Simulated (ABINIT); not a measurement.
TePb (Fm-3m), treated twice.

```
Te Pb
1.0
     0.00000    3.23100    3.23100
     3.23100    0.00000    3.23100
     3.23100    3.23100    0.00000
Te Pb
1 1
Direct
  0.50000 0.50000 0.50000
  0.00000 0.00000 0.00000
```

The cell and positions come from the Crystallography Open Database and are kept as given unless a step says otherwise. Spin-orbit coupling is left out unless a run names it.

The first (ABINIT, G0W0 on PBE, norm-conserving files, 4×4×4 mesh, 269 bands, screening to 195.9 eV, Godby-Needs plasmon pole) moved the gap on the mesh from 0.74 eV to 0.93 eV.

Q: What gap does the second give (ABINIT, evGW on PBE, norm-conserving files, 4×4×4 mesh, 269 bands, screening to 195.9 eV, Godby-Needs plasmon pole, carried to self-consistency)?

1.01 eV, that is +0.09 eV from the first. Updating W too weakens the screening and widens the gap further.

The 4×4×4 mesh is coarse for this cell, which bears on the long-range parts of exchange and screening.

Where an edge is built on 6p states of lead, bismuth or thallium, scalar-relativistic gaps usually stand too wide, by a few tenths to over one eV.

Wall times in the study that this comes from, which may hold more runs than are used here (ABINIT, PBE, TePb, 2 atoms, cutoff 39 Ha), all on 8 MPI ranks of Arm Neoverse N1, shared host:

| run | k-mesh | bands | screening cutoff | frequencies | runs | wall time |
| --- | --- | --- | --- | --- | --- | --- |
| SCF | 6×6×6 | – | – | – | 1 | 26 s |
| states at fixed density | 4×4×4 | 277 | – | – | 1 | 2.9 min |
| screening | 4×4×4 | 269 | 7.2 Ha | plasmon pole | 1 | 5.4 min |
| G0W0 self-energy | 4×4×4 | 269 | 7.2 Ha | plasmon pole | 1 | 69 s |
| screening, one cycle | 4×4×4 | 269 | 7.2 Ha | plasmon pole | 4 | 45 s to 5.6 min each |
| evGW self-energy, one cycle | 4×4×4 | 269 | 7.2 Ha | plasmon pole | 2 | 16 min each |

Each time is that of one step. Some steps read the files of earlier runs, which need not all be listed here.

[Paths, hosts, dates, memory and timing lines, banners, echoed tables and standing remarks are left out of the program output.]

[Logs are printed without paths, hosts, clocks, repeated set-up lines and the standing remarks that a program may print on its own settings, such as how far it seeks lower states.]

[Runs of the session that timed out or met a known fault of the program may be left out.]

[Hosts, paths, dates, database ids (printed as entryN), source tags and the programs' standing remarks are cut or masked in the printed files.]

[G0W0 gaps are taken among the corrected bands and points alone; a level outside them can change the order at an edge.]

[Where the unnamed code stands beside ABINIT at settings called matched, ABINIT's density can come from a denser mesh and the files from another edition; pairs whose starting gaps differed by over 0.03 eV were left out, so agreement reads better than it is.]
